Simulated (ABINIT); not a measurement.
# CsI (Pm-3m): G0W0 in ABINIT against the bands in the self-energy, part 2 of 2

How does the gap of CsI (Pm-3m) converge in the bands in the self-energy?

ABINIT 10.8.3; PBE and many-body steps on it, plane waves. Known limits of the many-body steps: not at the basis limit; no spin-orbit coupling.

So far. Step 2 (Screening, 4×4×4 mesh, 445 bands, screening to 217.7 eV): Local fields lower ε∞ by 18 %.

## 6. 118 bands

Level of this step: G0W0 on PBE, plane waves, norm-conserving pseudopotentials (ABINIT).

The self-energy is evaluated for the states that the input lists, and the levels follow from it, in one-shot runs by the linearised quasiparticle equation.

Contents of run.abi:

```
acell 3*1.0 Angstrom
rprim 
  4.566700000000 0.000000000000 0.000000000000
  0.000000000000 4.566700000000 0.000000000000
  0.000000000000 0.000000000000 4.566700000000
ntypat 2
znucl 55 53
natom 2
typat 1 2
xred 
  0.000000000000 0.000000000000 0.000000000000
  0.500000000000 0.500000000000 0.500000000000
pp_dirpath "pseudos"
pseudos "Cs.upf, I.upf"
ecut 31
ngkpt 4 4 4
nshiftk 1
shiftk 0 0 0
kptopt 1
chksymbreak 0
istwfk *1
occopt 1
irdwfk 1
optdriver 4
nband 118
gwcalctyp 0
ecutsigx 31
symsigma 1
nkptgw 2
kptgw 
  0.5000000000 0.5000000000 0.0000000000
  0.0000000000 0.0000000000 0.0000000000
bdgw 
  6 10
  6 11
ecuteps 8
irdscr 1
ppmodel 1
indata_prefix "in"
outdata_prefix "out"
tmpdata_prefix "tmp"
```

Launch:

```sh
$ OMP_NUM_THREADS=1 mpirun -n 4 abinit run.abi > log
```

The log of the run:

```text
.Version 10.8.3 of ABINIT. v10.8.2 released Aug 2026.

 Symmetries : space group Pm -3 m (#221); Bravais cP (primitive cubic)
[... echo of the input left out ...]
== DATASET  1 ==================================================================
-   mpi_nproc: 4, omp_nthreads: 1 (-1 if OMP is not activated)

--- !DatasetInfo
iteration_state: {dtset: 1, }
dimensions: {natom: 2, nkpt: 10, mband: 118, nsppol: 1, nspinor: 1, nspden: 1, mpw: 5400, }
cutoff_energies: {ecut:  31.0, pawecutdg:  -1.0, }
[...]
Band     E0 <VxcDFT>   SigX SigC(E0)      Z dSigC/dE  Sig(E)    E-E0       E
[...]
10   5.570  -6.929  -3.251  -3.038   0.840  -0.190  -6.391   0.538   6.108
       11   5.570  -6.929  -3.251  -3.038   0.840  -0.190  -6.391   0.538   6.108

== END DATASET(S) ==============================================================
================================================================================

 -outvars: echo values of variables after computation  --------
           etotal      0.0000000000E+00
            nband         118
             nkpt          10
          spgroup         221
 [... the other variables as echoed above ...]

 Calculation completed.
```

Elapsed: 94 s, on 4 MPI ranks of Intel Xeon Platinum 8488C (Sapphire Rapids), shared host; peak memory 2.8 GiB.

Numbers from this step:

| Quantity | Value |
| --- | --- |
| G0W0 gap on the points computed | 5.636 eV |
| starting gap on the mesh | 3.883 eV |
| k of the valence top | 0.5, 0.5, 0 |
| k of the conduction bottom | 0, 0, 0 |
| least direct G0W0 gap on the computed points | 5.735 eV |

The gap on the mesh goes from 3.88 eV to 5.64 eV, a correction of +1.75 eV.

## 7. 264 bands

Changes to run.abi since step 6:

```diff
@@ -24,3 +24,3 @@
 optdriver 4
-nband 118
+nband 264
 gwcalctyp 0
```

The log of the run:

```text
.Version 10.8.3 of ABINIT. v10.8.2 released Aug 2026.

 Symmetries : space group Pm -3 m (#221); Bravais cP (primitive cubic)
[... echo of the input left out ...]
== DATASET  1 ==================================================================
-   mpi_nproc: 4, omp_nthreads: 1 (-1 if OMP is not activated)

--- !DatasetInfo
iteration_state: {dtset: 1, }
dimensions: {natom: 2, nkpt: 10, mband: 264, nsppol: 1, nspinor: 1, nspden: 1, mpw: 5400, }
cutoff_energies: {ecut:  31.0, pawecutdg:  -1.0, }
[...]
Band     E0 <VxcDFT>   SigX SigC(E0)      Z dSigC/dE  Sig(E)    E-E0       E
[...]
10   5.570  -6.929  -3.251  -3.125   0.840  -0.191  -6.464   0.465   6.035
       11   5.570  -6.929  -3.251  -3.125   0.840  -0.191  -6.464   0.465   6.035

== END DATASET(S) ==============================================================
================================================================================

 -outvars: echo values of variables after computation  --------
           etotal      0.0000000000E+00
            nband         264
             nkpt          10
          spgroup         221
 [... the other variables as echoed above ...]

 Calculation completed.
```

The job ended after 3.4 min (4 MPI ranks; peak memory 4 GiB; 14 min of CPU time).

Numbers from this step:

```yaml
g0w0_gap_on_the_points_computed: 5.696 eV
starting_gap_on_the_mesh: 3.883 eV
k_of_the_valence_top: 0.5, 0.5, 0
k_of_the_conduction_bottom: 0, 0, 0
least_direct_g0w0_gap_on_the_computed_points: 5.795 eV
```

Against the run before, the gap moves by +0.060 eV.

## 8. 445 bands

Changes to run.abi since step 7:

```diff
@@ -24,3 +24,3 @@
 optdriver 4
-nband 264
+nband 445
 gwcalctyp 0
```

The log of the run:

```text
.Version 10.8.3 of ABINIT. v10.8.2 released Aug 2026.

 Symmetries : space group Pm -3 m (#221); Bravais cP (primitive cubic)
[... echo of the input left out ...]
== DATASET  1 ==================================================================
-   mpi_nproc: 4, omp_nthreads: 1 (-1 if OMP is not activated)

--- !DatasetInfo
iteration_state: {dtset: 1, }
dimensions: {natom: 2, nkpt: 10, mband: 445, nsppol: 1, nspinor: 1, nspden: 1, mpw: 5400, }
cutoff_energies: {ecut:  31.0, pawecutdg:  -1.0, }
[...]
Band     E0 <VxcDFT>   SigX SigC(E0)      Z dSigC/dE  Sig(E)    E-E0       E
[...]
10   5.570  -6.929  -3.251  -3.147   0.839  -0.191  -6.483   0.446   6.016
       11   5.570  -6.929  -3.251  -3.147   0.839  -0.191  -6.483   0.446   6.016

== END DATASET(S) ==============================================================
================================================================================

 -outvars: echo values of variables after computation  --------
           etotal      0.0000000000E+00
            nband         445
             nkpt          10
          spgroup         221
 [... the other variables as echoed above ...]

 Calculation completed.
```

Run time: 5.7 min. Hardware: 4 MPI ranks; peak memory 5.3 GiB.

This step gave:

```
G0W0 gap on the points computed              : 5.711 eV
starting gap on the mesh                     : 3.883 eV
k of the valence top                         : 0.5, 0.5, 0
k of the conduction bottom                   : 0, 0, 0
least direct G0W0 gap on the computed points : 5.810 eV
```

Against the run before, the gap moves by +0.015 eV.

## 9. Side by side

Times are wall times on 4 MPI ranks of Intel Xeon Platinum 8488C (Sapphire Rapids), shared host, good to a factor of about two. A run's time includes the screening step that it read.

| run | mesh | bands | screening cutoff (eV) | DFT gap (eV) | gap on the mesh (eV) | direct (eV) | ε∞ used | time |
| --- | --- | --- | --- | --- | --- | --- | --- | --- |
| 16 bands | 4×4×4 | 16 | 217.7 | 3.883 | 5.282 | 5.382 | 3.12 | 5.7 min |
| 21 bands | 4×4×4 | 21 | 217.7 | 3.883 | 5.280 | 5.386 | 3.12 | 5.8 min |
| 47 bands | 4×4×4 | 47 | 217.7 | 3.883 | 5.471 | 5.576 | 3.12 | 6.1 min |
| 118 bands | 4×4×4 | 118 | 217.7 | 3.883 | 5.636 | 5.735 | 3.12 | 7 min |
| 264 bands | 4×4×4 | 264 | 217.7 | 3.883 | 5.696 | 5.795 | 3.12 | 8.9 min |
| 445 bands | 4×4×4 | 445 | 217.7 | 3.883 | 5.711 | 5.810 | 3.12 | 11 min |

## 10. Outcome

| Quantity | Value |
| --- | --- |
| 16 bands | 5.282 eV |
| 21 bands | 5.280 eV |
| 47 bands | 5.471 eV |
| 118 bands | 5.636 eV |
| 264 bands | 5.696 eV |
| 445 bands | 5.711 eV |
| known limits | not at the basis limit; no spin-orbit coupling |

In words: The setting moved: bands in the self-energy. From 16 bands to 445 bands the gap moves by +0.43 eV. The last step still moves it by +0.015 eV. Bands and screening cutoff are coupled, so a series along one setting does not show full convergence. Bands and cutoff are finite, so the gap is not at the basis limit. The miss can reach some tenths of an eV and take either sign; the mesh is an error of its own. In the G0W0 runs levels were corrected at 2 k points alone, so a gap called «on the mesh» is the least over those, and an edge elsewhere would be missed. The many-body steps are scalar-relativistic: spin-orbit coupling is not in them.

[Paths, hosts, dates, memory and timing lines, banners, echoed tables and standing remarks are left out of the program output.]

[Logs are printed without paths, hosts, clocks, repeated set-up lines and the standing remarks that a program may print on its own settings, such as how far it seeks lower states.]

[Runs of the session that timed out or met a known fault of the program may be left out.]

[Hosts, paths, dates, database ids (printed as entryN), source tags and the programs' standing remarks are cut or masked in the printed files.]

[G0W0 gaps are taken among the corrected bands and points alone; a level outside them can change the order at an edge.]

[Where the unnamed code stands beside ABINIT at settings called matched, ABINIT's density can come from a denser mesh and the files from another edition; pairs whose starting gaps differed by over 0.03 eV were left out, so agreement reads better than it is.]
